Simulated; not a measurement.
# BP (F-43m): H_P, q = −1, part 3 of 3

One charge state (−1) of a hydrogen on a lattice site in BP (F-43m), run in a cell of 54 host atoms with 1 P taken out and 1 H put in.

Plane-wave PAW DFT, r2SCAN and PBEsol; relaxation and single points of a defect supercell at fixed charge in a uniform background.

So far. Step 3 (Levels and charges at this geometry): Under r2SCAN at the first k-point of a 2×2×2 shifted mesh, the highest filled state is spin up, spread over 8 of 54 atoms, and the lowest empty one, 0.64 eV above it, is spin down, spread over 47 of 54 atoms.

## 5. A twin run

Level of this step: plane-wave PAW DFT, r2SCAN; relaxation of a defect supercell at fixed charge, one choice changed; PAW set soft_1.

The first relaxation is repeated from another random start, with a change in its input.

Contents of qm1_M1.try0/input.yaml:

```yaml
crystal:
  lattice:
    - [0.0, 2.26818541, 2.26818541]
    - [2.26818541, 0.0, 2.26818541]
    - [2.26818541, 2.26818541, 0.0]
  atoms:
    - { symbol: B, position: [0.0, 0.0, 0.0] }
    - { symbol: P, position: [0.75, 0.75, 0.75] }
  supercell: [3, 3, 3]
  defects: [{ substitution: { at: 9, symbol: H } }]
total_charge: -1
basis:
  ecutwfc: 500
  xc_grid: 2
hamiltonian:
  xc: r2scan
  pseudopotentials: { kind: paw, paw: { folder: soft_1 } }
kpoints:
  mp_grid: { grid: [2, 2, 2], shift: [0.5, 0.5, 0.5] }
magnetization:
  spin_polarized: true
  initial_magnetization: 1
  spin_locking: { lock_magnetization: hard }
scf:
  occupations: { method: fixed }
  max_iter: 80
output:
  forces: true
  charged_corrections:
    epsilon: 9.31
    static_epsilon: 9.42
    defect_position: [0.25, 0.583333, 0.583333]
relax:
  f_tol: 0.02
  max_steps: 40
  random_displacement: { amplitude: 0.3, seed: 3657 }
```

Run with:

```
$ dft run input.yaml --threads 4 --pin off --max-ram 7536MiB --backend cpu --events-out ev --progress --plain --runs-dir out
```

Numbers of over 12 decimals in the logs are rounded to 6 here.

Output:

```text
[...]
Crystal: 54 atoms, lattice volume = 630.129 Å³
Basis set: ecut = 500 eV, 16049 PW (Γ), exchange–correlation on 144×144×144 points (8 copies of the dense FFT grid, shifted against one another)
Bands: 161, of which v1, the nominal top of the filled ones, is band 107 counted from 1 (106 counted from 0)
Symmetry: 1 space group operations
k-points: 4 of 8 (time reversal used)
[...]
Starting moments: Σ|m| = 1 μB on 54 of 54 sites
[...]
SCF iter   1: F=—  HF=-23960.192967 eV  |F-HF|=—  |Δ(HF+E_count)|=         —  Δρ=4.59e-2 (↑4.59e-2 ↓4.58e-2)  dr2=6.26e1  dr2_τ=1.71e0  dr2_m=9.17e-3  M=1.000 μB ∫|m|=1.000 μB  β_m=1.20  ethr=3.10e-3  ⟨swp⟩=6.0  Hψ=4952  notcnv=0  defer=412
[...]
SCF iter  15: F=-23947.317676 eV  HF=-23947.317676 eV  |F-HF|=1.61e-8  |Δ(HF+E_count)|=   4.73e-7  Δρ=2.12e-6 (↑2.12e-6 ↓2.04e-6)  dr2=7.13e-8  dr2_τ=5.04e-10  dr2_m=5.42e-9  M=1.000 μB ∫|m|=1.446 μB  ethr=1.01e-10  ⟨swp⟩=4.0  Hψ=3023  notcnv=0
SCF 1 converged in 15 iterations: F = -23947.317676 eV  dr2 = 7.13e-8
[...]
relax step   1: F+E_penalty+E_count = -23947.31767645 eV  Δ(F+E_penalty+E_count) = +0.000e0 eV  max|allowed force component| = 1.172e1 eV/Å  Δτ_max = 0.0000 Å  (15 SCF iters, dr2 threshold 1.00e-5 eV, accepted)
[...]
relax step   2: F+E_penalty+E_count = -23976.48652824 eV  Δ(F+E_penalty+E_count) = -2.917e1 eV  max|allowed force component| = 6.253e0 eV/Å  Δτ_max = 0.1949 Å  (9 SCF iters, dr2 threshold 1.00e-4 eV, accepted)
[...]
relax step   5: F+E_penalty+E_count = -23992.59834167 eV  Δ(F+E_penalty+E_count) = -4.243e-1 eV  max|allowed force component| = 1.176e0 eV/Å  Δτ_max = 0.2000 Å  (7 SCF iters, dr2 threshold 1.00e-4 eV, accepted)
[...]
relax step   9: F+E_penalty+E_count = -23992.79201367 eV  Δ(F+E_penalty+E_count) = -6.386e-8 eV  max|allowed force component| = 6.554e-3 eV/Å  Δτ_max = 0.0000 Å  (3 SCF iters, accepted)
NSCF: frozen V_eff on 4 k-points
[...]
SCF 10 converged in 2 iterations: F = -23992.792014 eV  dr2 = 9.88e-9
[...]
SCF converged after 2 iterations
[...]
Magnetization: 1.0000 μB (107.0000 up, 106.0000 down)
Absolute magnetization: 2.7325 μB (∫|ρ↑−ρ↓|, with the PAW one-centre terms)
[...]
Per-site moments (μB) at R_I (Å): [(0.00300304, 0.810638), (1.4331624207448202e-5, 0.811153), (0.000605614, 0.808754), [... 51 left out ...]
Free energy (F): -23992.792014 eV
[...]
Internal energy: -23992.792014 eV  (E = F + TS)
E sigma→0 (E₀):  -23992.792014 eV
Fermi energy:    10.034225 (↑ 10.034225, ↓ 9.244856) eV
[...]
--- Forces (eV/Å), atoms counted from 1 ---
  atom   1  B     -0.00109055     0.00014447     0.00241306
  atom   2  P      0.00088399    -0.00170411     0.00026086
  [... 5 atoms left out ...]
  atom   8  P     -0.00460280    -0.00000323     0.00009908
  [... 1 atom left out ...]
  atom  10  H      0.00087226     0.00630017     0.00351055
  [... 3 atoms left out ...]
  atom  14  P     -0.00362171    -0.00002976     0.00238708
  [... 1 atom left out ...]
  atom  16  P      0.00503529     0.00010112     0.00125193
  atom  17  B     -0.00358622     0.00012914     0.00160598
  [... 4 atoms left out ...]
  atom  22  P      0.00249045    -0.00085763     0.00536428
  [... 3 atoms left out ...]
  atom  26  P     -0.00176551     0.00266931     0.00076019
  [... 2 atoms left out ...]
  atom  29  B      0.00008399     0.00115951    -0.00288335
  [... 3 atoms left out ...]
  atom  33  B     -0.00130907    -0.00645986    -0.00075847
  [... 1 atom left out ...]
  atom  35  B      0.00090898     0.00077341    -0.00592201
  [... 19 atoms left out ...]
  max |Σ_I F_I| component: 7.99e-3 eV/Å
--- Charged-cell corrections in eV (Makov–Payne, q = -1.000 e, ε = 9.420) ---
[...]
E_corr1          = +0.257494  (monopole, q²α_M/2εL)
[...]
--- Band table (eV; the first three rows and the last of 8) ---
[...]
[... further k-points left out ...]
--- Relaxed structure (9 steps of the walk, 9 accepted, 0 SCFs on fresh bases) ---
  F+E_penalty+E_count = -23992.79201367 eV   max|allowed force component| = 6.554e-3 eV/Å
  atoms:
    - { symbol: B, position: [0.001932, 0.001129, -0.001951] }
    - { symbol: P, position: [0.251999, 0.250116, 0.247857] }
    [... 5 atoms left out ...]
    - { symbol: P, position: [0.251561, 0.584023, 0.249241] }
    [... 1 atom left out ...]
    - { symbol: H, position: [0.284823, 0.617662, 0.620435] }
    [... 3 atoms left out ...]
    - { symbol: P, position: [0.251409, 0.914389, 0.251198] }
    [... 1 atom left out ...]
    - { symbol: P, position: [0.252566, 0.915951, 0.582850] }
    - { symbol: B, position: [-0.019153, 0.675253, 0.669926] }
    [... 4 atoms left out ...]
    - { symbol: P, position: [0.583581, 0.252160, 0.581396] }
    [... 3 atoms left out ...]
    - { symbol: P, position: [0.581973, 0.583862, 0.251145] }
    [... 2 atoms left out ...]
    - { symbol: B, position: [0.342823, 0.313357, 0.669868] }
    [... 3 atoms left out ...]
    - { symbol: B, position: [0.339758, 0.672144, 0.313598] }
    [... 1 atom left out ...]
    - { symbol: B, position: [0.336713, 0.669213, 0.668336] }
    [... 19 atoms left out ...]
```

Elapsed: 9.3 min, on 4 threads of Arm Neoverse V1, shared host; peak memory 3 GiB; 36 min of CPU time.

The change under test: another random start. Keys that steer the run, such as step limits, occupations and the start, can differ too, as the input shows.

The steps of the relaxation:

```
step  energy less that of the first step (eV)  largest force component (eV/Å)
   1                                   0.0000                         11.7239
   2                                 -29.1689                          6.2533
   3                                 -42.7915                          2.0639
   4                                 -44.8564                          1.7275
   5                                 -45.2807                          1.1761
   6                                 -45.4709                          0.1262
   7                                 -45.4719                          0.1563
   8                                 -45.4743                          0.0067
   9                                 -45.4743                          0.0066
```

The atoms that moved most (Å, from the sites as typed, ahead of the random displacement, the mean shift of all atoms taken out):

```
atom      dx      dy      dz  length
 H10   0.484   0.482   0.445   0.815
 B17   0.079  -0.116  -0.098   0.171
 B29  -0.116   0.079  -0.097   0.170
 B33  -0.099  -0.098   0.055   0.150
 B35   0.027   0.027   0.015   0.041
 P14  -0.009   0.010  -0.032   0.034
 P26   0.010  -0.009  -0.031   0.034
 P48  -0.027  -0.012   0.015   0.033
```

With the change (another random start) the relaxation ends 0.000 eV above the first, level with it.

From the caveats of place-levels on the r2SCAN run of this state at a 2×2×2 shifted mesh, each cut to its opening words:

- charge −1 (1 μB): it parts from the run at its places by a charge that spreads by about 1.7 Å along one vector (1.4 Å or more is wide), by its potential at epsilon 9.31, taken [...]
- charge −1 (1 μB): its alignment with the host at atomic sites is doubtful: the mean over the far sites moves by +0.0842 eV from their farther parts to their nearer, more than [...]
- charge −1 (1 μB): flagged: stability check not made

The relaxation ends 842 meV an atom lower than the displaced start, with a largest force component of 0.0066 eV/Å.

## 6. Summary of results

| Quantity | Value |
| --- | --- |
| charge | −1 |
| total moment | 1.00 μB, locked in the input |
| energy gained in the first finished relaxation of this state as set up | 3.37 eV, from the randomly displaced start |
| largest displacement from the ideal sites (r2SCAN) | 0.82 Å |
| neighbours of H10 (r2SCAN) | B 1.19, B 2.52, B 2.52, B 2.54, P 2.56, P 2.58, P 2.58 Å |
| move of H10 off its site | 0.82 Å |
| highest filled state at the first k-point (r2SCAN, 2×2×2 shifted mesh) | spin up, spread over 8 of 54 atoms |
| lowest empty state at the first k-point (r2SCAN, 2×2×2 shifted mesh) | 0.64 eV above it, spin down, spread over 47 of 54 atoms |
| states at the filling edge (PBEsol, 2×2×2 shifted mesh) | filled in part |

At charge −1 the cell relaxes by 3.37 eV from its start (a figure that depends in part on that start) in its first finished relaxation; after the last one (r2SCAN) atoms stand up to 0.82 Å from the ideal sites; at the first k-point (r2SCAN, 2×2×2 shifted mesh) the highest filled state is spread over 8 of 54 atoms and the lowest empty one lies 0.64 eV above it. place-levels (r2SCAN) holds charge −1 at 1 μB, and puts (0/−1) at 1.14 eV above the valence top, with a gap of 1.41 eV. The energy fell by 3.366 eV from the randomly displaced start; against the sites as typed, H10 ends farthest off, by 0.82 Å, once the mean shift is taken out. H10 ends 0.82 Å from where it was put, so the defect's name tells the start alone. Against a neutral run at the same places, place-levels reads the difference in charge as wide (1.69 Å where it is widest against the cell, wide from 1.36 Å); the carrier so read can be that of either run. Under PBEsol at a 2×2×2 shifted mesh, some levels at the filling edge are filled in part, under a smearing of 0.01 eV. With the change (another random start) the relaxation ends 0.000 eV above the first, level with it. Keep in mind (r2SCAN results): r2SCAN makes the gap too small and tends to spread out bound carriers.

[Logs are printed without paths, hosts, clocks, repeated set-up lines and the standing remarks that a program may print on its own settings, such as how far it seeks lower states.]

[Hosts, paths, dates, database ids (printed as entryN), source tags and the programs' standing remarks are cut or masked in the printed files.]

[A defect's name tells the site on which it was built; relaxed atoms can leave that site.]

[For some hosts the program warned that the k-mesh of the response run may be too coarse for force constants and the static dielectric constant; such warnings are not shown here.]
